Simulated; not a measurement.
# AlAs (F-43m) under biaxial strain in the (001) plane, part 3 of 3

Wanted: the shifts of the zone-centre modes of AlAs (F-43m) with strain.

DFT PBE, scalar-relativistic, plane waves, PAW; PAW set soft_1.

So far, highest optical mode at the zone centre (no LO-TO term) (cm⁻¹): step 4 (zone-centre response at rest) 345; step 6 (strain 4 %) 329.

### 7. Relaxation of a member: biaxial strain of -4 % in the (001) plane

The cell takes a biaxial strain of -4 % in the (001) plane. The strained lengths are held, while the rest of the cell and the atoms relax.

input.yaml reads:

```yaml
crystal:
  lattice:
    - [0.0, 2.7494585096, 2.9428739026]
    - [2.7494585096, 0.0, 2.9428739026]
    - [2.7494585096, 2.7494585096, 0.0]
  atoms:
    - { symbol: Al, position: [0.0, 0.0, 0.0] }
    - { symbol: As, position: [0.75, 0.75, 0.75] }
  conventional_axes: [[-1, 1, 1], [1, -1, 1], [1, 1, -1]]
kpoints:
  mp_grid: { grid: [12, 12, 12] }
hamiltonian:
  xc: pbe
  pseudopotentials: { kind: paw, paw: { folder: soft_1 } }
scf:
  occupations: { method: fixed }
output:
  forces: true
  stress: true
  eigenvalues: true
relax:
  adjacent_minimum: "off"
  f_tol: 0.001
  max_steps: 60
  cell: { stress_tol: 0.01, fix: [a, b, gamma] }
```

Launch:

```sh
dft run input.yaml --threads 4 --pin off --max-ram 10240MiB --backend cpu --events-out ev --progress --plain --runs-dir out
```

Numbers of over 12 decimals in the logs are rounded to 6 here.

The log of the run:

```text
[...]
Crystal: 2 atoms, lattice volume = 44.493 Å³
Basis set: ecut = 420 eV, 901 PW (Γ), exchange–correlation on 54×54×54 points (8 copies of the dense FFT grid, shifted against one another)
Bands: 13, of which v1, the nominal top of the filled ones, is band 9 counted from 1 (8 counted from 0)
Symmetry: 8 space group operations
[...]
k-points: 163 of 1728 (time reversal used)
[...]
k-point 162: bands = [... 5 lower, -3.8565, 0.4524, 4.4051, 4.4051, 7.9316, 9.0105, 16.6979, 16.6979]
--- Relaxed structure (3 steps of the walk, 3 accepted, 1 SCFs on fresh bases) ---
[...]
cell:  # Å, volume = 44.8782 Å³
    - [-7.06363945069873e-19, 2.7494585096, 2.968323]
    - [2.7494585096, 0, 2.968323]
    - [2.7494585096, 2.7494585096, -6.599393735257026e-19]
  atoms:
    - { symbol: Al, position: [0, 0, 0] }
    - { symbol: As, position: [0.75, 0.75, 0.75] }
[key lines of the parts left out:]
SCF converged after 5 iterations
Free energy (F): -5394.569915 eV
Fermi energy:    6.374905 eV
P = ⅓ Tr σ = 3.2422 GPa (32.422 kbar)
```

Wall time 9.3 s (4 threads of Intel Xeon Platinum 8375C at 2.90GHz (Ice Lake), shared host); peak memory 0.48 GiB.

Step by step:

| step | energy less that of the first step (eV) | largest force component (eV/Å) | pressure (GPa) | volume (Å³) |
| --- | --- | --- | --- | --- |
| 1 | 0.0000 | 0.0000 | 3.98 | 44.49 |
| 2 | -0.0013 | 0.0000 | 3.30 | 44.85 |
| 3 | -0.0014 | 0.0000 | 3.24 | 44.88 |
| 4* | -0.0014 | 0.0000 | 3.24 | 44.88 |

Relaxation steps marked * repeat the geometry before them on a plane-wave basis chosen anew for their cell, so energy and pressure can jump there.

The run keeps the 8 symmetry operations that it works with, so distortions that break them were not tested.

| conventional cell, symmetrised | before | after | change |
| --- | --- | --- | --- |
| a (Å) | 3.888 | 3.888 | +0.0 % |
| b (Å) | 3.888 | 3.888 | +0.0 % |
| c (Å) | 5.886 | 5.937 | +0.9 % |
| volume (Å³/atom) | 22.25 | 22.44 | +0.9 % |

The relaxed structure:

```xyz
2
Lattice="0.0000 2.7495 2.9683 2.7495 0.0000 2.9683 2.7495 2.7495 0.0000" Properties=species:S:1:pos:R:3 pbc="T T T"
Al    0.0000    0.0000    0.0000
As    4.1242    4.1242    4.4525
```

Numbers from this step:

| Property | Result |
| --- | --- |
| pressure | 3.242 GPa |
| gap on the k-mesh | 1.165 eV |
| volume per atom | 22.44 Å³ |

The forces vanish by symmetry.

The cell grew by 0.9 % in volume.

### 8. Modes of this member: biaxial strain of -4 % in the (001) plane

The zone-centre modes follow for biaxial strain of -4 % in the (001) plane, with the response to a field.

input.yaml, the sections that differ from step 7:

```yaml
crystal:
  lattice:
    - [0.0, 2.7494585096, 2.9683233458]
    - [2.7494585096, 0.0, 2.9683233458]
    - [2.7494585096, 2.7494585096, 0.0]
  atoms:
    - { symbol: Al, position: [0.0, 0.0, 0.0] }
    - { symbol: As, position: [0.75, 0.75, 0.75] }
output:
  eigenvalues: true
phonons:
  method: dfpt
  dielectric: true
  rigid_motions: translations
# kpoints, hamiltonian, scf: as in step 7
# relax: removed
```

The log of the run:

```text
[...]
Crystal: 2 atoms, lattice volume = 44.878 Å³
Basis set: ecut = 420 eV, 901 PW (Γ), exchange–correlation on 60×60×60 points (8 copies of the dense FFT grid, shifted against one another)
Bands: 13, of which v1, the nominal top of the filled ones, is band 9 counted from 1 (8 counted from 0)
Symmetry: 8 space group operations
k-points: 868 of 1728 (irreducible under 1 space group operation, time reversal used)
[...]
optical modes at Γ + LO–TO along q̂ = [1.0000, 0.0000, 0.0000]:
      ω (cm⁻¹)  modes    IR ((D/Å)²/amu)
[...]
optical modes at Γ + LO–TO along q̂ = [0.0000, 1.0000, 0.0000]:
      ω (cm⁻¹)  modes    IR ((D/Å)²/amu)
[...]
367.38      1             6.5861
        390.88      1             4.8081
  optical modes at Γ + LO–TO along q̂ = [0.0000, 0.0000, 1.0000]:
      ω (cm⁻¹)  modes    IR ((D/Å)²/amu)
        357.80      2             9.6163
        408.95      1             6.5861
[key lines of the parts left out:]
SCF converged after 8 iterations
Free energy (F): -5394.569915 eV
Fermi energy:    6.374905 eV
```

Elapsed: 89 s, on 4 threads; peak memory 2 GiB; 5.5 min of CPU time.

Numbers from this step:

```yaml
sum_rule_residual_before_enforcement: 8.65e-5 eV/Å²
miss_of_the_charge_sum_rule: 0.001212 e
estimated_error_of_the_dielectric_tensor: 0.02779
estimated_error_of_the_born_charges: 0.01721 e
highest_optical_mode_at_the_zone_centre_no_lo_to_term: 367.4 cm⁻¹
lowest_optical_zone_centre_mode: 357.8 cm⁻¹
mean_high_frequency_dielectric_constant: 9.384
largest_born_charge_third_of_the_trace: 2.149 e
mean_static_dielectric_constant: 11.35
top_of_the_zone_centre_spectrum_with_the_field: 408.9 cm⁻¹
```

Without the LO-TO term. Patterns of degenerate modes are one choice out of their space. The modes at Γ (shares of kinetic energy by element, %):

```csv
mode,frequency (cm⁻¹),symmetry,Al %,As %
1,0.0,acoustic,26,74
2,0.0,acoustic,26,74
3,0.0,acoustic,26,74
4,357.8,E,74,26
5,357.8,E,74,26
6,367.4,B2,74,26
```

Transverse modes. Lines of the infrared spectrum (strongest = 100):

```csv
position (cm⁻¹),label,relative intensity
358,E,100
367,B2,68
```

Without the LO-TO term the lowest optical mode is real, 358 cm⁻¹, and the highest lies at 367.4 cm⁻¹.

The log warns of the k mesh: “the force constants stand on the 12×12×12 k-mesh, whose period is 13.31 times the interband length at k = (0.0000, 0.0000, 0.0000), direct gap 1.937 eV, under 14: take them and everything formed from them as unconverged”. So the frequencies of this run count as unconverged too.

### 9. The series together

The members are set side by side, also those not shown above.

Stress is positive in compression; energies are extrapolated to zero smearing, and E0 is that at rest; the axis is the normal of the plane; the edges not held and the atoms are relaxed in each cell. State of the crystal along the series:

```csv
strain (%),in-plane stress (GPa),free strain along [001] (%),E - E0 (meV/atom),gap on mesh (eV),ε∞ along the axis,"ε∞ across the axis, mean",ε0 along the axis,"ε0 across the axis, mean","largest Born charge in size, a third of the trace (e)","top mode with the field, highest of q along x, y and z (cm⁻¹)"
-4,4.861,3.642,27.23,1.165,9.699,9.227,12.02,11.01,2.149,408.9
-3,3.529,2.753,15,1.255,9.611,9.263,11.86,11.1,2.149,401.9
-2,2.279,1.851,6.536,1.342,9.548,9.319,11.74,11.22,2.151,394.9
-1,1.106,0.9341,1.604,1.425,9.508,9.396,11.63,11.38,2.155,388
0,0.006169,0,0,1.505,9.494,9.494,11.56,11.56,2.162,381.2
1,-1.03,-0.9422,1.52,1.403,9.507,9.614,11.52,11.78,2.171,378.1
2,-1.997,-1.914,5.971,1.306,9.548,9.758,11.51,12.04,2.183,375
3,-2.903,-2.908,13.17,1.216,9.62,9.928,11.52,12.35,2.196,371.6
4,-3.752,-3.926,22.93,1.131,9.727,10.13,11.58,12.7,2.213,368.1
```

Without the LO-TO term; optical modes are counted from below at rest and tracked from member to member by their patterns, and modes that stay within 0.3 cm⁻¹ of each other stand once; labels, where given, are those at rest; the edges not held and the atoms are relaxed in each cell. Optical modes along the series:

```
strain (%)  optical mode 1 T2, singlet (cm⁻¹)  optical mode 2 T2, doublet (cm⁻¹)
        -4                              367.4                              357.8
        -3                              361.7                              355.1
        -2                              356.2                              352.2
        -1                              350.7                              348.9
         0                              345.4                              345.4
         1                              340.1                              341.6
         2                                335                              337.5
         3                              329.9                              333.2
         4                              324.9                              328.7
```

Value and slope at zero strain of a cubic (a lower polynomial where under five rows exist) through the rows within 2 % of rest. Slopes at rest:

```csv
mode,frequency (cm⁻¹),shift per percent of strain (cm⁻¹),shift per GPa of compressive stress (cm⁻¹)
"optical mode 1 T2, singlet",345.4,-5.31,4.97
"optical mode 2 T2, doublet",345.4,-3.68,3.45
```

### 10. What came out

```yaml
members: 9
highest_optical_mode_at_the_zone_centre_no_lo_to_term_at_rest: 345.4 cm⁻¹
biaxial_modulus_in_the_001_plane: 107 GPa
optical_mode_1_t2_singlet_shift_per_percent: -5.31 cm⁻¹
optical_mode_2_t2_doublet_shift_per_percent: -3.68 cm⁻¹
```

What this shows: The stress changes by 1.07 GPa for each percent, a biaxial modulus of 107 GPa in the (001) plane. For each percent the free edge responds with -0.94 %. The strain lowers the symmetry: the level at 345.4 cm⁻¹ splits, into 367.4 and 357.8 cm⁻¹ at -4 %. The fastest shift in the table of slopes is -5.3 cm⁻¹ for each percent (optical mode 1 T2, singlet), or 5.0 cm⁻¹ for each GPa of compressive stress. For small strain, the measured shift of a line that Raman or infrared light can see, divided by its slope, estimates the stress, if the state of stress is of this kind. For infrared-active modes these slopes hold for the transverse lines; longitudinal ones carry the field and shift otherwise. With the field response the log warns that the k mesh is coarse for the force constants too, so the frequencies are to be taken as unconverged. These are harmonic frequencies at zero temperature: anharmonic shifts, linewidths and thermal expansion are left out. Only the zone centre was solved, so an instability at another wavevector cannot show here.

[Logs are printed without paths, hosts, clocks, repeated set-up lines and the standing remarks that a program may print on its own settings, such as how far it seeks lower states.]

[Hosts, paths, dates, database ids (printed as entryN), source tags and the programs' standing remarks are cut or masked in the printed files.]
